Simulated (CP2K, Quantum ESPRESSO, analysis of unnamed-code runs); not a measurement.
## Where V_N puts its levels in AlN (F-43m) (CP2K)

Question: at which Fermi levels does V_N in AlN (F-43m) change its charge? Model: a cell of 64 host atoms with 1 N taken out.

Main program and level: CP2K 2026.2; CP2K Gaussian and plane waves DFT, PBEsol, SR-DZVP basis, GTH potentials; charged supercells in a uniform background, point-charge correction with alignment at far sites; energies and band edges count from a defect-free reference that was run again at each level.

The structure was built from a prototype and need not be the compound's stable phase.

## (1) The starting structure

The cell holds 63 atoms: 32 Al and 31 N. Its edges and angles: a = 8.760 Å, b = 8.760 Å, c = 8.760 Å, α = 90.0°, β = 90.0°, γ = 90.0°. It derives from AlN (space group F-43m). Nearest the centre at fractional (0.375, 0.375, 0.375): Al56 at 1.90 Å, Al18 at 1.90 Å, Al33 at 1.90 Å, Al11 at 1.90 Å, N37 at 3.11 Å, N6 at 3.11 Å, N5 at 3.11 Å, N22 at 3.11 Å.

The host's dielectric constants go in as inputs: 4.61 for the electrons alone, 8.37 with the ions, from a response run on this crystal (DFPT, PBEsol, Quantum ESPRESSO) at that run's own cell.

The cell's shortest repeat is 8.8 Å.

The lattice is that of the generated start and is not relaxed at this level, so the cell is under some stress. The defect cells started from host positions that belonged to a slightly different cell and were relaxed from there (far atoms can keep part of that offset, which is not corrected); the defect-free reference was therefore run again, with its atoms relaxed in this cell from the symmetric sites after random displacements of about 0.02 Å, and all energies, band edges, site potentials and the largest displacements by state count from it. The distances above are those of the first positions.

## (2) Band edges

Levels are counted from the valence top, which comes from the defect-free supercell, zone centre alone; the energy of the host comes from the defect-free supercell at the defects' own k-points, so that the host's part of the sampling error cancels.

The reference run again (same program, basis, grids and k-point as the defect cells; input and log not shown here) gives a total energy of -10526.648 eV, 0.130 eV below the mismatched cell, a highest filled level at 5.712 eV and a lowest empty one at 8.847 eV on its own zero.

The gap at this level is 3.14 eV.

Test of the sampling: at the zone centre alone the host's energy lies 16 meV an atom above its value on a dense mesh of the primitive cell, both taken in plane waves, close enough for the relaxations, while formation energies at this sampling may be off by a tenth of an eV or more.

## (3) Relaxing each charge state

Each state starts from the atoms near the defect displaced at random, so that no symmetry of the ideal site is imposed. An odd electron count needs spin polarisation, and the total moment is held fixed to keep the state apart from its neighbours in spin. Basis functions without a nucleus stand at the vacant site, for electrons that may collect there. Charge 0 is shown in full.

The input, defect.inp:

```
&GLOBAL
  PROJECT defect
  RUN_TYPE GEO_OPT
  PRINT_LEVEL LOW
&END GLOBAL
&FORCE_EVAL
  METHOD QS
  &DFT
    BASIS_SET_FILE_NAME BASIS_MOLOPT
    POTENTIAL_FILE_NAME GTH_POTENTIALS
    UKS T
    MULTIPLICITY 2
    &MGRID
      CUTOFF 500
      REL_CUTOFF 45
      NGRIDS 5
    &END MGRID
    &QS
      METHOD GPW
      EPS_DEFAULT 1.0E-10
      EXTRAPOLATION USE_PREV_P
    &END QS
    &SCF
      SCF_GUESS ATOMIC
      EPS_SCF 1.0E-5
      MAX_SCF 150
      ADDED_MOS 16 16
      CHOLESKY OFF
      EPS_EIGVAL 1.0E-7
      &DIAGONALIZATION ON
        ALGORITHM STANDARD
      &END DIAGONALIZATION
      &MIXING ON
        METHOD BROYDEN_MIXING
        ALPHA 0.2
        BETA 1.5
        NBUFFER 8
      &END MIXING
      &SMEAR ON
        METHOD FERMI_DIRAC
        ELECTRONIC_TEMPERATURE [K] 116.045
        FIXED_MAGNETIC_MOMENT 1
      &END SMEAR
    &END SCF
    &XC
      &XC_FUNCTIONAL
        &GGA_X_PBE_SOL
        &END GGA_X_PBE_SOL
        &GGA_C_PBE_SOL
        &END GGA_C_PBE_SOL
      &END XC_FUNCTIONAL
    &END XC
    &PRINT
      &KPOINTS ON
      &END KPOINTS
      &MULLIKEN ON
        &EACH
          QS_SCF 0
          GEO_OPT 0
          CELL_OPT 0
          MD 0
        &END EACH
        ADD_LAST NUMERIC
      &END MULLIKEN
      &MO ON
        ENERGIES T
        OCCUPATION_NUMBERS T
        &EACH
          QS_SCF 0
          GEO_OPT 0
          CELL_OPT 0
          MD 0
        &END EACH
        ADD_LAST NUMERIC
      &END MO
      &E_DENSITY_CUBE ON
        STRIDE 2 2 2
        &EACH
          QS_SCF 0
          GEO_OPT 0
          CELL_OPT 0
          MD 0
        &END EACH
        ADD_LAST NUMERIC
      &END E_DENSITY_CUBE
      &V_HARTREE_CUBE ON
        STRIDE 2 2 2
        &EACH
          QS_SCF 0
          GEO_OPT 0
          CELL_OPT 0
          MD 0
        &END EACH
        ADD_LAST NUMERIC
      &END V_HARTREE_CUBE
    &END PRINT
  &END DFT
  &SUBSYS
    &CELL
      A 8.7600000000 0.0000000000 0.0000000000
      B 0.0000000000 8.7600000000 0.0000000000
      C 0.0000000000 0.0000000000 8.7600000000
      PERIODIC XYZ
    &END CELL
    &COORD
      Al  -0.0123153281 -0.0122445625 -0.0125035000
      Al  -0.0472117743 2.1623512537 2.2126649189
      Al  2.2100922277 -0.0132324891 2.2273356425
      Al  2.1430628215 2.1818924163 -0.0406949549
      N   1.0830809231 1.0385524191 3.2977580885
      N   1.0871860246 3.2336347903 1.0931679156
      N   3.3300609012 1.1023803716 1.0888954565
      Al  -0.0125063281 -0.0123435625 4.3815105000
      Al  -0.0127853281 2.1847054375 6.5791465000
      Al  2.1845906719 -0.0130225625 6.5786785000
      Al  2.2038357493 2.1608265921 4.4208648050
      N   1.0861776719 1.0863324375 7.6776725000
      N   1.1083539000 3.2471289050 5.4540845619
      N   3.2895004132 1.1342683265 5.4926357512
      N   3.3285547286 3.2930896003 7.6588792010
      Al  -0.0122123281 4.3813414375 -0.0132485000
      Al  -0.0130783281 6.5792684375 2.1845415000
      Al  2.1692023485 4.4287525007 2.1756202173
      Al  2.1844736719 6.5789924375 -0.0131015000
      N   1.0873421081 5.4593426858 3.2377153221
      N   1.0861436719 7.6776334375 1.0858715000
      N   3.2696870628 5.5239947502 1.0651942225
      N   3.2657818774 7.7197208825 3.2622117768
      Al  -0.0431213258 4.3540533606 4.3528803998
      Al  -0.0123853281 6.5788884375 6.5790435000
      Al  2.2322429554 4.3690393493 6.5689758538
      Al  2.1367344893 6.5660727069 4.3758234249
      N   1.0864186719 5.4803764375 7.6776085000
      N   1.0858686719 7.6777734375 5.4803065000
      N   3.2648883571 5.5092778779 5.4444514650
      N   3.2834746719 7.6777274375 7.6778615000
      Al  4.3819116719 -0.0128575625 -0.0126755000
      Al  4.4307894673 2.1850514051 2.1773309672
      Al  6.5785196719 -0.0124405625 2.1845195000
      Al  6.5789826719 2.1850284375 -0.0125595000
      N   5.4823923027 1.0366559513 3.2899297175
      N   5.4450682631 3.2476476204 1.0837621903
      N   7.6777546719 1.0862394375 1.0861255000
      N   7.6473507078 3.3227891902 3.2853461439
      Al  4.4120087637 -0.0277071733 4.3450928198
      Al  4.4174350353 2.1943956097 6.5451211908
      Al  6.5791316719 -0.0130265625 6.5787045000
      Al  6.5486719267 2.1515616776 4.3595337307
      N   5.4809646719 1.0858324375 7.6779755000
      N   5.4737941330 3.3107682522 5.4393017285
      N   7.6779036719 1.0860354375 5.4808035000
      N   7.6778296719 3.2836024375 7.6776135000
      Al  4.4197545184 4.3623956047 -0.0390413860
      Al  4.3372137464 6.5598222316 2.1704687349
      Al  6.5316199594 4.3940166205 2.1948853451
      Al  6.5787566719 6.5784664375 -0.0123865000
      N   5.4759755343 5.5238604973 3.3082366273
      N   5.4804036719 7.6776634375 1.0863625000
      N   7.6780306719 5.4802794375 1.0858085000
      N   7.6771616719 7.6782604375 3.2835565000
      Al  4.3614907513 4.3824932760 4.4274072071
      Al  4.3816096719 6.5787164375 6.5792175000
      Al  6.5791576719 4.3817964375 6.5788595000
      Al  6.5786416719 6.5794574375 4.3820865000
      N   5.4806356719 5.4805164375 7.6777745000
      N   5.4801556719 7.6778764375 5.4807855000
      N   7.6775666719 5.4810924375 5.4806125000
      N   7.6778066719 7.6777634375 7.6780905000
      Ng 3.2830296719 3.2833994375 3.2827915000
    &END COORD
    &KIND Ng
      ELEMENT N
      BASIS_SET DZVP-MOLOPT-SR-GTH-q5
      GHOST T
    &END KIND
    &KIND Al
      BASIS_SET DZVP-MOLOPT-SR-GTH-q3
      POTENTIAL GTH-PBE-q3
    &END KIND
    &KIND N
      BASIS_SET DZVP-MOLOPT-SR-GTH-q5
      POTENTIAL GTH-PBE-q5
    &END KIND
    &PRINT
      &ATOMIC_COORDINATES ON
      &END ATOMIC_COORDINATES
      &CELL ON
      &END CELL
    &END PRINT
  &END SUBSYS
  &PRINT
    &FORCES ON
    &END FORCES
  &END PRINT
&END FORCE_EVAL
&MOTION
  &GEO_OPT
    OPTIMIZER BFGS
    MAX_ITER 80
    MAX_FORCE [eV*angstrom^-1] 0.04
    RMS_FORCE [eV*angstrom^-1] 0.04
    MAX_DR 5.0E-2
    RMS_DR 3.0E-2
  &END GEO_OPT
  &CONSTRAINT
    &FIXED_ATOMS
      LIST 64
    &END FIXED_ATOMS
  &END CONSTRAINT
  &PRINT
    &TRAJECTORY ON
    &END TRAJECTORY
    &CELL ON
    &END CELL
    &FORCES ON
    &END FORCES
    &RESTART OFF
    &END RESTART
    &RESTART_HISTORY OFF
    &END RESTART_HISTORY
  &END PRINT
&END MOTION
```

On the command line:

```bash
OMP_NUM_THREADS=1 cp2k.psmp -i defect.inp -o defect.out
```

Numbers of over 12 decimals in the logs are rounded to 6 here.

Log:

```text
CP2K| version string:                                       CP2K version 2026.2
 CP2K| Input file name                                                defect.inp

[...]
GLOBAL| Basis set file name                                        BASIS_MOLOPT
 GLOBAL| Potential file name                                      GTH_POTENTIALS
[...]
GLOBAL| Project name                                                     defect
 GLOBAL| Run type                                                        GEO_OPT
[...]
GLOBAL| Total number of message passing processes                             1
 GLOBAL| Number of threads for this process                                    1
[...]
CELL| Volume [angstrom^3]:                                           672.221376
 CELL| Vector a [angstrom]:       8.760     0.000     0.000   |a| =     8.760000
 CELL| Vector b [angstrom]:       0.000     8.760     0.000   |b| =     8.760000
 CELL| Vector c [angstrom]:       0.000     0.000     8.760   |c| =     8.760000
 CELL| Angle (b,c), alpha [degree]:                                    90.000000
 CELL| Angle (a,c), beta  [degree]:                                    90.000000
 CELL| Angle (a,b), gamma [degree]:                                    90.000000
 CELL| Numerically orthorhombic:                                             YES
 CELL| Periodicity                                                           XYZ

[...]
TOTAL NUMBERS AND MAXIMUM NUMBERS

  Total number of            - Atomic kinds:                                   3
                             - Atoms:                                         64
                             - Shell sets:                                    64
                             - Shells:                                       320
                             - Primitive Cartesian functions:                288
                             - Cartesian basis functions:                    896
                             - Spherical basis functions:                    832

  Maximum angular momentum of- Orbital basis functions:                        2
                             - Local part of the GTH pseudopotential:          2
                             - Non-local part of the GTH pseudopotential:      2

 MODULE QUICKSTEP: ATOMIC COORDINATES IN ANGSTROM

   Atom Kind Element         X             Y             Z       Z(eff)     Mass
[... as in the input ...]

 SCF PARAMETERS         Density guess:                                    ATOMIC
                        --------------------------------------------------------
                        max_scf:                                             150
                        max_scf_history:                                       0
                        max_diis:                                              4
                        --------------------------------------------------------
                        eps_scf:                                        1.00E-05
                        eps_scf_history:                                0.00E+00
                        eps_diis:                                       1.00E-01
                        eps_eigval:                                     1.00E-07
                        --------------------------------------------------------
                        level_shift [a.u.]:                             0.000000
                        added MOs                                        16   16
                        --------------------------------------------------------
                        Mixing method:                            BROYDEN_MIXING
                                                charge density mixing in g-space
                        --------------------------------------------------------
                        Smear method:                                FERMI_DIRAC
                        Electronic temperature [K]:                        116.0
                        Electronic temperature [a.u.]:                  3.67E-04
                        Accuracy threshold:                             1.00E-10
                        Fixed magnetic moment set to:                        1.0
                        --------------------------------------------------------
                        No outer SCF

 BFGS| Use rational function optimization for step estimation:                NO
 BFGS| Use model Hessian for initial guess:                                  YES
 BFGS| Restart Hessian:                                                       NO
 BFGS| Trust radius:                                                       0.472

[...]
***                     STARTING GEOMETRY OPTIMIZATION                      ***
 ***                                   BFGS                                  ***
[...]
Extrapolation method: initial_guess

 Spin 1

 Number of electrons:                                                        126
 Number of occupied orbitals:                                                126
 Number of molecular orbitals:                                               142

 Spin 2

 Number of electrons:                                                        125
 Number of occupied orbitals:                                                125
[...]
OPT| **************************************************************************

[...]
***                    GEOMETRY OPTIMIZATION COMPLETED                      ***
[...]
write_final_structure: Optimization converged, writing XYZ file gladly:
  defect-FINAL-1_9.xyz

 write_final_structure: Optimization converged, writing CIF file gladly:
  defect-FINAL-1_9.cif

 write_final_structure: Done!

                    Reevaluating energy at the minimum

 Extrapolation method: previous_p

 Spin 1

 Number of electrons:                                                        126
 Number of occupied orbitals:                                                128
 Number of molecular orbitals:                                               142

 Spin 2

 Number of electrons:                                                        125
 Number of occupied orbitals:                                                125
 Number of molecular orbitals:                                               141

 Number of orbital functions:                                                832
 Number of independent orbital functions:                                    832

 SCF WAVEFUNCTION OPTIMIZATION

  Step     Update method    Convergence         Total energy    Change
  ------------------------------------------------------------------------------
     1 Broy./Diag. 0.20E+00     0.00004823      -376.7550366517 -3.77E+02
     2 Broy./Diag. 0.20E+00     0.00000313      -376.7550673425 -3.07E-05

  *** SCF run converged in     2 steps ***

  Electronic density on regular grids:       -250.9999999996        0.0000000004
  Core density on regular grids:              250.9999999684       -0.0000000316
  Total charge density on r-space grids:       -0.0000000312
  Total charge density g-space grids:          -0.0000000312

  Overlap energy of the core charge distribution:               9.01633e-09
  Self energy of the core charge distribution:               -950.909851
  Core Hamiltonian energy:                                    268.547632
  Hartree energy:                                             412.051521
  Exchange-correlation energy:                               -106.444364
  Electronic entropic energy:                                  -5.00176e-06
  Fermi energy:                                                 0.315925

  Total energy:                                              -376.755067
  Total energy (extrapolated to T->0):                       -376.755065

 MO| ALPHA EIGENVALUES AND OCCUPATION NUMBERS
 MO|
 MO|  Index      Eigenvalue [a.u.]        Eigenvalue [eV]             Occupation
 [... lower levels ...]
 MO|    117               0.188272               5.123130               1.000000
 MO|    118               0.188828               5.138260               1.000000
 MO|    119               0.189630               5.160087               1.000000
 MO|    120               0.190518               5.184263               1.000000
 MO|    121               0.190750               5.190565               1.000000
 MO|    122               0.203401               5.534822               1.000000
 MO|    123               0.203460               5.536417               1.000000
 MO|    124               0.203470               5.536709               1.000000
 MO|    125               0.207998               5.659902               1.000000
 MO|    126               0.316823               8.621199               0.999158
[...]
MO| Sum:                                                             126.000000
 MO| E(Fermi):            0.319425 a.u.          8.691984 eV

 MO| BETA EIGENVALUES AND OCCUPATION NUMBERS
 MO|
 MO|  Index      Eigenvalue [a.u.]        Eigenvalue [eV]             Occupation
 [... lower levels ...]
[...]
MO|    137               0.426106              11.594943               0.000000
 MO|    138               0.426437              11.603934               0.000000
 MO|    139               0.428781              11.667724               0.000000
 MO|    140               0.429459              11.686178               0.000000
 MO|    141               0.442896              12.051820               0.000000
 MO| Sum:                                                             125.000000
 MO| E(Fermi):            0.312425 a.u.          8.501507 eV
 MO| Band gap:            0.115557 a.u.          3.144470 eV

  Integrated spin density:                                          1.0000000000
  Integrated absolute spin density:                                 1.2554880656

 The sum of alpha and beta density is written in Cube    file format to the file:

 defect-ELECTRON_DENSITY-1_9.cube

 The spin density is written in Cube    file format to the file:

 defect-SPIN_DENSITY-1_9.cube

 !-----------------------------------------------------------------------------!
                     Mulliken Population Analysis

 #  Atom  Element  Kind  Atomic population (alpha,beta) Net charge  Spin moment
       1     Al       1         1.174394     1.124558     0.701049     0.049836
       2     Al       1         1.168891     1.121577     0.709532     0.047314
       3     Al       1         1.170771     1.120037     0.709193     0.050734
       4     Al       1         1.170903     1.119860     0.709237     0.051044
       5     N        2         2.835562     2.856058    -0.691620    -0.020496
       6     N        2         2.836674     2.855850    -0.692524    -0.019176
       7     N        2         2.841716     2.852690    -0.694405    -0.010974
       8     Al       1         1.180275     1.130876     0.688849     0.049400
       9     Al       1         1.180154     1.130815     0.689032     0.049339
      10     Al       1         1.181922     1.129613     0.688466     0.052309
[...]
60     N        2         2.838138     2.859438    -0.697576    -0.021301
      61     N        2         2.839143     2.859141    -0.698284    -0.019998
      62     N        2         2.845794     2.855872    -0.701667    -0.010078
      63     N        2         2.837036     2.859851    -0.696887    -0.022816
      64     N        3         0.070485     0.084980    -0.155465    -0.014494
 # Total charge and spin      126.000000   125.000000    -0.000000     1.000000

 !-----------------------------------------------------------------------------!

 ENERGY| Total FORCE_EVAL ( QS ) energy [hartree]           -376.755067
```

Run time: 79 min. Hardware: 1 thread of Arm Neoverse V2, shared host; peak memory 2.1 GiB.

The trajectory file begins after the first move, so step 0 below is not the start; the moves count from the displaced start. The last entry is the final structure solved once more.

(Part 1 of 2 ends here.)

[Logs are printed without paths, hosts, clocks, repeated set-up lines and the standing remarks that a program may print on its own settings, such as how far it seeks lower states.]

[Hosts, paths, dates, database ids (printed as entryN), source tags and the programs' standing remarks are cut or masked in the printed files.]

[For some hosts the program warned that the k-mesh of the response run may be too coarse for force constants and the static dielectric constant; such warnings are not shown here.]

[Charge tables in the logs are Mulliken or Hirshfeld populations, whose sizes and signs can differ; where basis functions stand at a vacancy, SIESTA counts their charge against the missing atom's valence.]

[In relaxation paths of CP2K, step 0 can be the structure after the first move, since the trajectory file begins there, and the last row can be the final structure solved once more.]

[This study's Quantum ESPRESSO runs used version 7.5.]
